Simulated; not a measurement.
# The substitutional impurity Cl_N in GaN (P6_3mc) at charge −1, part 2 of 2

Aim: the structure, spin and electronic states of Cl_N in GaN (P6_3mc) with charge −1. The model is a cell of 72 host atoms with 1 N taken out and 1 Cl put in.

Plane-wave PAW DFT, r2SCAN; relaxation and single points of a defect supercell at fixed charge in a uniform background.

So far: Set-up; Geometry, r2SCAN.

## 2. Geometry, r2SCAN (continued)

Level of this step: plane-wave PAW DFT, r2SCAN; relaxation of all atoms of a defect supercell at fixed charge in a uniform background; PAW set soft_1.

Step by step:

```
step  energy less that of the first step (eV)  largest force component (eV/Å)
   1                                   0.0000                         10.4604
   2                                  -5.1807                          4.2778
   3                                  -7.1812                          1.5288
   4                                  -7.5705                          0.3668
   5                                  -7.6880                          0.3327
   6                                  -7.7422                          0.3425
   7                                  -7.7804                          0.2951
   8                                  -7.8362                          0.3644
   9                                  -7.9176                          0.7033
  10                                  -8.3137                          0.5214
  11                                  -8.3908                          0.7704
  12                                  -8.4653                          0.1688
  13                                  -8.4753                          0.0999
  14                                  -8.4784                          0.0370
  15                                  -8.4770                          0.1014
  16                                  -8.4791                          0.0139
```

Relaxation step 15 was tried and not accepted.

The atoms that moved most (Å, from the sites as typed, ahead of the random displacement, the mean shift of all atoms taken out):

```
atom      dx      dy      dz  length
Ga58   0.648   0.382   0.261   0.796
Ga26  -0.034  -0.367   0.125   0.390
Ga33  -0.001  -0.003  -0.386   0.386
Ga34  -0.317   0.152   0.117   0.370
Ga18   0.024  -0.167   0.046   0.175
 N19   0.125   0.049  -0.101   0.168
 N67  -0.108   0.057  -0.115   0.168
 N59   0.011  -0.108  -0.109   0.154
```

The largest force component ends at 0.0139 eV/Å, within the tolerance of 0.02 eV/Å. The energy fell by 8.48 eV, counted from the randomly displaced start.

Neighbours of Cl35 at the end:

```
atom  distance (Å)
Ga34         2.352
Ga26         2.361
Ga33         2.367
Ga58         2.656
 N67         3.119
 N59         3.127
 N27         3.187
 N64         3.192
 N43         3.205
Ga37         3.215
 N32         3.220
 N60         3.225
 N40         3.227
```

## 3. Levels and charges at this geometry

Defect states can disperse in a cell of this size, so the energy is taken again at a 2×2×2 shifted mesh, on the relaxed structure. This run also reports how far each state near the gap is spread, and the spin density at the nuclei.

The sampling is now a 2×2×2 shifted mesh.

Contents of qm1_M1.point/input.yaml:

```yaml
crystal:
  checkpoint: "../qm1_M1.relax.run"
  host: checkpoint
total_charge: -1
basis:
  ecutwfc: 500
  xc_grid: 2
hamiltonian:
  xc: r2scan
  pseudopotentials: { kind: paw, paw: { folder: soft_1 } }
kpoints:
  mp_grid: { grid: [2, 2, 2], shift: [0.5, 0.5, 0.5] }
magnetization:
  spin_polarized: true
  initial_magnetization: 1
  spin_locking: { lock_magnetization: hard }
scf:
  occupations: { method: fermi_dirac, width: 0.01 }
  max_iter: 60
output:
  forces: true
  eigenvalues: true
  charged_corrections:
    epsilon: [5.83, 5.83, 6.02]
    static_epsilon: [10.1, 10.1, 11.19]
    defect_position: [0.555556, 0.444444, 0.437947]
  eigenstates: { localisation: true }
  populations: true
  efg: {}
checkpoint:
  read: "../qm1_M1.relax.run"
  write: "../qm1_M1.point.run"
  compress: false
  write_wavefunctions: false
  write_every: 100000
```

Launch:

```
dft run input.yaml --threads 4 --pin off --max-ram 15073MiB --backend cpu --events-out ev --progress --plain --runs-dir out
```

Numbers of over 12 decimals in the logs are rounded to 6 here.

The program printed:

```text
[...]
crystal.checkpoint: the structure is that of <dir>, a `relax` run, at its step 16: its result, under r2scan at a charge of -1 e; 72 atoms read, 0 with a starting moment; crystal.structure_sha256 for this input is
[...]
Crystal: 72 atoms, lattice volume = 818.845 Å³
Basis set: ecut = 500 eV, 20899 PW (Γ), exchange–correlation on 144×144×160 points (8 copies of the dense FFT grid, shifted against one another)
Bands: 398, of which v1, the nominal top of the filled ones, is band 326 counted from 1 (325 counted from 0)
Symmetry: 1 space group operations
[...]
k-points: 4 of 8 (time reversal used)
[...]
Stability of the state it starts from, as read at its close in the collinear treatment: not read, because the mixer in use, unlike msr1, does not test its closes by its own steps (another_mixer); its run was given moments
Starting moments: Σ|m| = 1 μB on 72 of 72 sites; this step starts from the density that it was given
[...]
SCF iter  11: F=-151029.796989 eV  HF=-151029.796989 eV  |F-HF|=4.95e-9  |Δ(HF+E_count)|=   6.20e-9  Δρ=8.79e-7 (↑8.79e-7 ↓8.28e-7)  dr2=1.31e-8  dr2_τ=9.13e-11  dr2_m=5.99e-10  M=1.000 μB ∫|m|=1.087 μB  ethr=1.15e-11  ⟨swp⟩=3.0  Hψ=8307  notcnv=0
SCF 1 converged in 11 iterations: F = -151029.796989 eV  dr2 = 1.31e-8
[...]
this state was not tested for a lower state beside it, because the mixer in use, unlike msr1, does not test its closes by its own steps (another_mixer; see scf.mixing.algorithm and scf.lower_state_search)
SCF converged after 11 iterations
Magnetization: 1.0000 μB (326.0000 up, 325.0000 down)
Absolute magnetization: 1.0543 μB (∫|ρ↑−ρ↓|, with the PAW one-centre terms)
[...]
Per-site moments (μB) at R_I (Å): [(0.0031044, 0.799155), (0.00324811, 0.799859), (0.019952, 0.774641), [... 69 left out ...]
Free energy (F): -151029.796989 eV
[...]
Internal energy: -151029.796989 eV  (E = F + TS)
E sigma→0 (E₀):  -151029.796989 eV
Fermi energy:    13.281622 (↑ 13.760540, ↓ 12.824536) eV
[...]
--- Forces (eV/Å), atoms counted from 1 ---
  atom   1  Ga    -0.01442936     0.00164946    -0.02560476
  atom   2  Ga    -0.00995917    -0.00296284     0.02520886
  [... 23 atoms left out ...]
  atom  26  Ga     0.02087686     0.05050827    -0.00686497
  atom  27  N     -0.02671687    -0.01502004    -0.00252645
  [... 5 atoms left out ...]
  atom  33  Ga    -0.02919004     0.01962897    -0.03095195
  atom  34  Ga     0.02067031     0.00859564     0.00443819
  atom  35  Cl    -0.03057014    -0.03322871    -0.00004829
  atom  36  N      0.00719926    -0.00673849     0.00283549
  [... 6 atoms left out ...]
  atom  43  N     -0.02935853    -0.02903886     0.01277932
  [... 14 atoms left out ...]
  atom  58  Ga    -0.15402852    -0.12329831    -0.04429156
  atom  59  N     -0.03903120     0.10112595     0.12396434
  [... 7 atoms left out ...]
  atom  67  N      0.13934562    -0.03081668     0.11749426
  [... 5 atoms left out ...]
  max |Σ_I F_I| component: 9.06e-4 eV/Å
--- PAW observables at the nuclei: V_zz in 10²¹ V/m², potentials from the cell's mean, atoms counted from 1 ---
  [... 50 lines on atoms farther from the defect left out ...]
  atom  26  Ga V_zz =   +20.257999   η = 0.1359   by run symmetry: allowed
            electrostatic potential = -4134.750769 V   contact ρ = 191353.487354 e/Å³   contact ρ_s (e/Å³): all electrons +1.484790, valence +1.463405
  atom  27  N  V_zz =    +1.439681   η = 0.7981   by run symmetry: allowed
[...]
atom  33  Ga V_zz =   +20.664975   η = 0.0454   by run symmetry: allowed
[...]
atom  34  Ga V_zz =   +20.227695   η = 0.1336   by run symmetry: allowed
[...]
atom  35  Cl V_zz =    -4.583551   η = 0.2066   by run symmetry: allowed
[...]
atom  36  N  V_zz =    +1.035708   η = 0.2741   by run symmetry: allowed
[...]
atom  43  N  V_zz =    +1.395823   η = 0.9158   by run symmetry: allowed
[...]
atom  58  Ga V_zz =    -3.134694   η = 0.3486   by run symmetry: allowed
[...]
atom  59  N  V_zz =    -1.468579   η = 0.6133   by run symmetry: allowed
[...]
atom  67  N  V_zz =    -1.519369   η = 0.6982   by run symmetry: allowed
[...]
F Makov-Payne    = n/a  (the rows are of the electrons' constant alone; dft place-levels tells what screens the charge)
[...]
--- Band table (eV; the first three rows and the last of 8) ---
[...]
[... further k-points left out ...]
--- Löwdin populations: 72 sites ---
  site symbol       q [e]    m [muB]
     0     Ga     12.1639     0.0133
     1     Ga     12.1601     0.0134
  [... 23 atoms left out ...]
    25     Ga     12.2117     0.0239
    26      N      5.8305     0.0168
  [... 5 atoms left out ...]
    32     Ga     12.2000     0.0149
    33     Ga     12.2053     0.0162
    34     Cl      6.9728     0.0040
    35      N      5.8316     0.0172
  [... 6 atoms left out ...]
    42      N      5.8302     0.0123
  [... 14 atoms left out ...]
    57     Ga     12.5332     0.0543
    58      N      5.8449     0.0184
  [... 7 atoms left out ...]
    66      N      5.8472     0.0192
  [... 5 atoms left out ...]
  spilling = 0.001860 (of n_electrons = 651.000000)
```

The job ended after 3.2 min (4 threads of Intel Xeon 6975P-C (Granite Rapids), shared host; peak memory 8.1 GiB).

Under r2SCAN at a 2×2×2 shifted mesh the largest force component on this structure is 0.17 eV/Å, so it isn't at rest in these settings.

States next to the filling edge at the first k-point, on the run's own zero (eigenstates.tsv). The participation number counts the atoms that a state is spread over, of 72; bands count from 0.

```
spin  band  energy (eV)  occupation  participation  largest share on  share
down   319        8.979        1.00           41.3               N67   0.05
down   320        9.043        1.00           40.3               N52   0.05
down   321        9.118        1.00           31.2               N67   0.09
down   322        9.294        1.00           41.6               N67   0.05
down   323        9.344        1.00           34.9               N59   0.08
down   324       12.555        1.00           11.5              Ga58   0.22
down   325       13.543        0.00           64.5              Ga26   0.03
down   326       14.189        0.00           58.7              Ga34   0.04
down   327       14.260        0.00           61.9              Ga26   0.04
down   328       14.400        0.00           61.6              Cl35   0.04
down   329       14.553        0.00           59.6              Ga33   0.04
  up   320        9.020        1.00           40.4               N56   0.05
  up   321        9.094        1.00           31.1               N59   0.09
  up   322        9.270        1.00           41.6               N67   0.05
  up   323        9.321        1.00           34.8               N59   0.08
  up   324       12.415        1.00           11.1              Ga58   0.22
  up   325       13.470        1.00           63.0              Ga26   0.03
  up   326       14.125        0.00           57.4              Ga26   0.04
  up   327       14.199        0.00           62.0              Ga26   0.04
  up   328       14.359        0.00           61.3              Cl35   0.04
  up   329       14.510        0.00           58.9              Ga33   0.04
  up   330       14.645        0.00           63.7              Ga34   0.03
```

Löwdin populations of the atoms near the centre, and their excess over far atoms of the same element, which can also hold differences between inequivalent host sites (the log counts sites from 0):

```
atom  distance from the centre (Å)  electrons  excess
Cl35                          0.09      6.973       -
Ga34                          2.31     12.205   0.027
Ga33                          2.34     12.200   0.021
Ga26                          2.34     12.212   0.033
Ga58                          2.74     12.533   0.355
 N67                          3.18      5.847   0.015
 N43                          3.19      5.830  -0.002
 N27                          3.20      5.830  -0.001
```

The atoms' spheres hold 0.55 of the 1 μB, none over 0.02 μB.

Contact couplings A = (2/3) μ0 ge μB gN μN ρs / (2S h), for each element's most abundant magnetic isotope:

```
atom  isotope  distance from the centre (Å)  contact spin density (e/Å³)  A (MHz)
Ga26     69Ga                          2.34                         1.48    236.7
Ga25     69Ga                          3.76                         1.07    170.8
Ga34     69Ga                          2.31                         1.07    170.6
 Ga1     69Ga                          3.76                         1.06    169.2
Ga33     69Ga                          2.34                         1.02    162.9
 Ga2     69Ga                          3.76                         1.02    162.6
 Ga9     69Ga                          3.75                        0.932    148.7
Ga41     69Ga                          3.75                        0.890    141.8
Ga45     69Ga                          4.55                        0.879    140.2
Ga29     69Ga                          4.55                        0.831    132.4
```

From the caveats of place-levels on the r2SCAN run of this state at a 2×2×2 shifted mesh, each cut to its opening words:

- charge −1 (1 μB): it parts from the run at its places by a charge that spreads by about 3.3 Å along one vector (1.4 Å or more is wide), by its potential at epsilon [5.83, 5.83, [...]
- charge −1 (1 μB): a band-filling correction moves a carrier to the host's band edge, which changes its energy by -1.535 eV
- charge −1 (1 μB): its moments are held at its close (magnetization.spin_locking), by a field of 0.188 eV a Bohr magneton, and its energy and levels are of the state that this [...]
- charge −1 (1 μB): flagged: stability check not made

## 4. What came out

* charge: −1
* total moment: 1.00 μB, locked in the input
* energy gained in the first finished relaxation of this state as set up: 8.48 eV, from the randomly displaced start
* largest displacement from the ideal sites: 0.80 Å
* neighbours of Cl35: Ga 2.35, Ga 2.36, Ga 2.37, Ga 2.66, N 3.12, N 3.13 Å
* move of Cl35 off its site: 0.09 Å
* states at the filling edge: highest filled above lowest empty

**Reading.** At charge −1 the cell relaxes by 8.48 eV from its start (a figure that depends in part on that start) in its first finished relaxation; after the last one (r2SCAN) atoms stand up to 0.80 Å from the ideal sites. place-levels (r2SCAN) holds charge −1 at 1 μB, and puts (0/−1) at 3.58 eV (with band filling) above the valence top, with a gap of 2.35 eV. The energy fell by 8.479 eV from the randomly displaced start; against the sites as typed, Ga58 ends farthest off, by 0.80 Å, once the mean shift is taken out. Against a neutral run at the same places, place-levels reads the difference in charge as wide (3.32 Å where it is widest against the cell, wide from 1.43 Å); the carrier so read can be that of either run. Under r2SCAN at a 2×2×2 shifted mesh, the highest filled level lies above the lowest empty one, over k-points or spin channels, under a smearing of 0.01 eV. Under r2SCAN at a 2×2×2 shifted mesh, the place-levels run that reads this state adds a band-filling term of -1.54 eV, which it does where it finds carriers beyond a band edge of the host. Under r2SCAN the spin or a carrier reads as spread out; as far as it is, those hyperfine couplings shrink as the cell grows and aren't those of a centre alone. Keep in mind: r2SCAN makes the gap too small and tends to spread out bound carriers; force components of up to 0.17 eV/Å remain in a run at the final settings.

[Logs are printed without paths, hosts, clocks, repeated set-up lines and the standing remarks that a program may print on its own settings, such as how far it seeks lower states.]

[Hosts, paths, dates, database ids (printed as entryN), source tags and the programs' standing remarks are cut or masked in the printed files.]

[A defect's name tells the site on which it was built; relaxed atoms can leave that site.]

[For some hosts the program warned that the k-mesh of the response run may be too coarse for force constants and the static dielectric constant; such warnings are not shown here.]
